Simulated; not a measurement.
# Heat capacity at 250 K and zero-point energy of CsCl-type AlOs from three phonon edge frequencies

## Problem

AlOs in the space group Pm-3m has one aluminium and one osmium atom in a cubic cell, the CsCl arrangement. The starting structure came from the Materials Project, a database of computed crystals, and need not be the stable polymorph. Osmium is about seven times as heavy as aluminium, and the computed phonon spectrum has a gap between its acoustic and optical branches.

Anyone comparing the stability of alloy phases needs the zero-point energy and the heat capacity of the lattice. Both are sums over the whole phonon spectrum, but often only a plot of the branches is at hand, from which little more than the band edges can be read. The task is to find how far three edges suffice.

| quantity | symbol | value | unit | origin |
| --- | --- | --- | --- | --- |
| top of the acoustic branches | $\tilde\nu_a$ | 167.2 | cm⁻¹ | computed [1] |
| bottom of the optical branches | $\tilde\nu_1$ | 301.9 | cm⁻¹ | computed [1] |
| top of the optical branches | $\tilde\nu_2$ | 369.6 | cm⁻¹ | computed [1] |
| temperature | $T$ | 250 | K | chosen condition |
| highest second-lowest frequency over the computed wavevectors (about the top of the transverse acoustic branches) | $\tilde\nu_{TA}$ | 161.1 | cm⁻¹ | computed [1] |
| arithmetic mean frequency of the whole spectrum | $\langle\tilde\nu\rangle$ | 230.1 | cm⁻¹ | computed [1] |

[1] Computed: unnamed code, DFT PBEsol, scalar-relativistic, plane waves, PAW.

Constants: $hc/k_B$ = 1.4388 K per cm⁻¹; $R$ = 8.3145 J/(mol K); 0.12398 meV per cm⁻¹.

The frequencies come from the following run.

The runs behind the computed values (settings):

| task | program | k mesh | q mesh or supercell | cutoff | occupations | volume an atom (Å³) | gap on the mesh (eV) |
| --- | --- | --- | --- | --- | --- | --- | --- |
| phonons by linear response | unnamed code | 12×12×12 | 4×4×4 | 420 eV | methfessel-paxton 0.15 eV | 13.397 | none |

1. Replace the acoustic branches by a Debye spectrum that ends at $\tilde\nu_a$, and find their heat capacity at 250 K.
2. Replace the optical branches by a single Einstein frequency, chosen from $\tilde\nu_1$ and $\tilde\nu_2$, and find the total heat capacity.
3. Find the zero-point energy an atom from the same two frequencies.
4. Use the mean frequency $\langle\tilde\nu\rangle$, which is not an input to the first three parts, together with the heat capacity of the full harmonic spectrum, to find which half of the model causes the larger error.

## Solution

### One oscillator and the count of modes

A harmonic oscillator of angular frequency $\omega$ has the mean energy $\hbar\omega\left[\tfrac12+1/(e^{x}-1)\right]$, with $x=\hbar\omega/k_BT=hc\tilde\nu/k_BT$. Its derivative with respect to temperature is the heat capacity

$$c(x)=k_B\,\frac{x^2e^x}{(e^x-1)^2}.$$

Two atoms in the cell give six branches, three acoustic and three optical. Each group holds half of the modes, so its classical limit is $3R/2$ a mole of atoms. The lattice is taken as harmonic and held at its static volume.

### The acoustic half

The first approximation is a density of modes that grows as $\omega^2$ up to $\omega_a$ and is zero above. Normalised to one, it is $3\omega^2/\omega_a^3$. Averaging $c(x)$ over it gives

$$C_a=\frac{3R}{2}\,\frac{3I}{x_a^3},\qquad I=\int_0^{x_a}\frac{t^4e^t}{(e^t-1)^2}\,dt.$$

For small $x_a$ the integrand tends to $t^2$ and $I$ to $x_a^3/3$, which returns the classical $3R/2$. At 250 K the upper limit is

$$x_a=\frac{1.4388\times167.2}{250}=0.9623.$$

The integral is found by Simpson's rule with eight intervals.

Integrand t⁴eᵗ/(eᵗ − 1)² at 9 even points from 0 to the upper limit (arithmetic):

| t | integrand | Simpson weight |
| --- | --- | --- |
| 0 | 0 | 1 |
| 0.1203 | 0.01445 | 4 |
| 0.2406 | 0.05760 | 2 |
| 0.3609 | 0.1288 | 4 |
| 0.4812 | 0.2271 | 2 |
| 0.6014 | 0.3510 | 4 |
| 0.7217 | 0.4989 | 2 |
| 0.8420 | 0.6685 | 4 |
| 0.9623 | 0.8578 | 1 |

A third of the step times the weighted sum is

$$\begin{aligned}I=\frac{0.9623}{3\times8}\,[&4(0.01445+0.1288+0.3510+0.6685)\\&+2(0.05760+0.2271+0.4989)+0.8578]=0.2837.\end{aligned}$$

The acoustic heat capacity follows:

$$C_a=1.5\times8.3145\times\frac{3\times0.2837}{0.9623^3}=11.91\ \text{J/(mol K)}.$$

### The optical half

The second approximation gives all optical modes one frequency. In ionic crystals a rough rule places the two transverse branches at the lower edge and the longitudinal one at the upper edge. It is borrowed here as a trial, and whether it suits AlOs is examined at the end:

$$\tilde\nu_E=\frac{2\tilde\nu_1+\tilde\nu_2}{3}=\frac{2\times301.9+369.6}{3}=324.5\ \text{cm}^{-1}.$$

The reduced frequency and the heat capacity are

$$x_E=\frac{1.4388\times324.5}{250}=1.868,$$

$$C_o=1.5\times8.3145\times\frac{1.868^2\,e^{1.868}}{(e^{1.868}-1)^2}=9.400\ \text{J/(mol K)}.$$

The two halves add up to

$$C_V=11.91+9.400=21.31\ \text{J/(mol K)}.$$

### Zero-point energy

Each mode contributes $\tfrac12\hbar\omega$. The mean frequency of the Debye spectrum is $\tfrac34\omega_a$, and an atom has $\tfrac32$ modes of each kind, so

$$Z=\frac32\left[\frac38\hbar\omega_a+\frac12\hbar\omega_E\right].$$

In wavenumbers this is

$$Z=1.5\times0.12398\times\left(\frac38\times167.2+\frac{324.5}{2}\right)=41.83\ \text{meV an atom}.$$

| step | symbol | value | unit |
| --- | --- | --- | --- |
| reduced acoustic cut-off | $x_a$ | 0.9623 | – |
| integral of t⁴eᵗ/(eᵗ − 1)² from 0 to the upper limit | $I$ | 0.2837 | – |
| acoustic heat capacity a mole of atoms | $C_a$ | 11.91 | J/(mol K) |
| Einstein frequency | $\tilde\nu_E$ | 324.5 | cm⁻¹ |
| reduced Einstein frequency | $x_E$ | 1.868 | – |
| optical heat capacity | $C_o$ | 9.400 | J/(mol K) |
| heat capacity | $C_V$ | 21.31 | J/(mol K) |
| zero-point energy an atom | $Z$ | 41.83 | meV |

### Which half of the model is off

| quantity | by hand | reference | unit | hand value less reference |
| --- | --- | --- | --- | --- |
| heat capacity at 250 K, against the sum over the full harmonic spectrum | 21.31 | 21.11 (a) | J/(mol K) | +0.20 (+0.9 %) |
| zero-point energy an atom, against the sum over the full harmonic spectrum | 41.83 | 42.80 (a) | meV | −0.97 (−2.3 %) |

(a) Full calculation, as in [1].

The reference is the sum over the full harmonic spectrum of the same calculation that gave the edges. The comparison therefore tests the two assumed spectral shapes, not the computed frequencies themselves.

The heat capacity is slightly too high and the zero-point energy slightly too low, and both signs mean that the model frequencies are too low on the whole. The bracket in the last formula is the model's mean frequency, about 225 cm⁻¹, against 230.1 cm⁻¹ for the full spectrum. Since each half has weight one half, the errors of the acoustic and optical means must add up to about 10 cm⁻¹.

The heat capacity helps to divide this sum, because the two halves respond differently:

- **Optical.** Differentiation gives $d\ln C_o/d\ln x_E=2+x_E-2x_Ee^{x_E}/(e^{x_E}-1)\approx-0.55$. Raising $\tilde\nu_E$ by 1 cm⁻¹ thus lowers $C_o$ by about 0.016 J/(mol K).
- **Acoustic.** For small $x$, $c(x)\approx k_B(1-x^2/12)$, so the shortfall of $C_a$ from $3R/2$, about 0.56 J/(mol K), grows as the square of the frequency scale. Raising the acoustic mean by 1 cm⁻¹ lowers $C_a$ by only about 0.009 J/(mol K).

If the acoustic spectrum keeps its Debye shape, removing both misses requires the optical mean to rise by roughly 15 cm⁻¹ and the acoustic mean to fall by roughly 5 cm⁻¹. The full calculation confirms this division: its optical modes average about 340 cm⁻¹ and its acoustic modes about 120 cm⁻¹. The optical half therefore causes the larger error. Three edges suffice here to about 1 % for the heat capacity and 2 % for the zero-point energy, in part because the errors of the two halves have opposite signs.

The optical error has a plain physical reason. The run finds no electronic gap, so this AlOs is a metal. Its electrons screen the long-range field that separates longitudinal from transverse modes in an ionic crystal, and at the zone centre the three optical modes of this cubic cell coincide. The two-to-one weighting towards the lower edge thus has no basis here. The width of the optical band comes from dispersion instead, and averaged over all wavevectors the optical modes lie nearer the upper edge than the lower. The midpoint of the optical band lies about 11 cm⁻¹ above $\tilde\nu_E$ and would supply most of the correction found.

In the acoustic half a common cut-off is a fair start, since the second-lowest branch reaches 161.1 cm⁻¹ at its highest, near the top at 167.2 cm⁻¹. The full spectrum, however, has fewer modes just below the top than the Debye form, which is why the Debye mean comes out slightly too high.

For a real sample, the frequencies matter as much as the shapes. An error of a few per cent in them, common at this level of theory, would shift the zero-point energy by the same fraction and the heat capacity by about a third of it. A measured heat capacity would also contain the contributions of the conduction electrons and of thermal expansion.

Wall times in the study that this comes from, which may hold more runs than are used here (PBEsol, AlOs, 2 atoms, k-mesh 12×12×12, cutoff 420 eV), all on 4 threads of Arm Neoverse V2, shared host:

| run | q-mesh | runs | wall time |
| --- | --- | --- | --- |
| cell relaxation | – | 2 | 2 to 2.3 s each |
| DFPT phonons | 4×4×4 | 1 | 2 min |
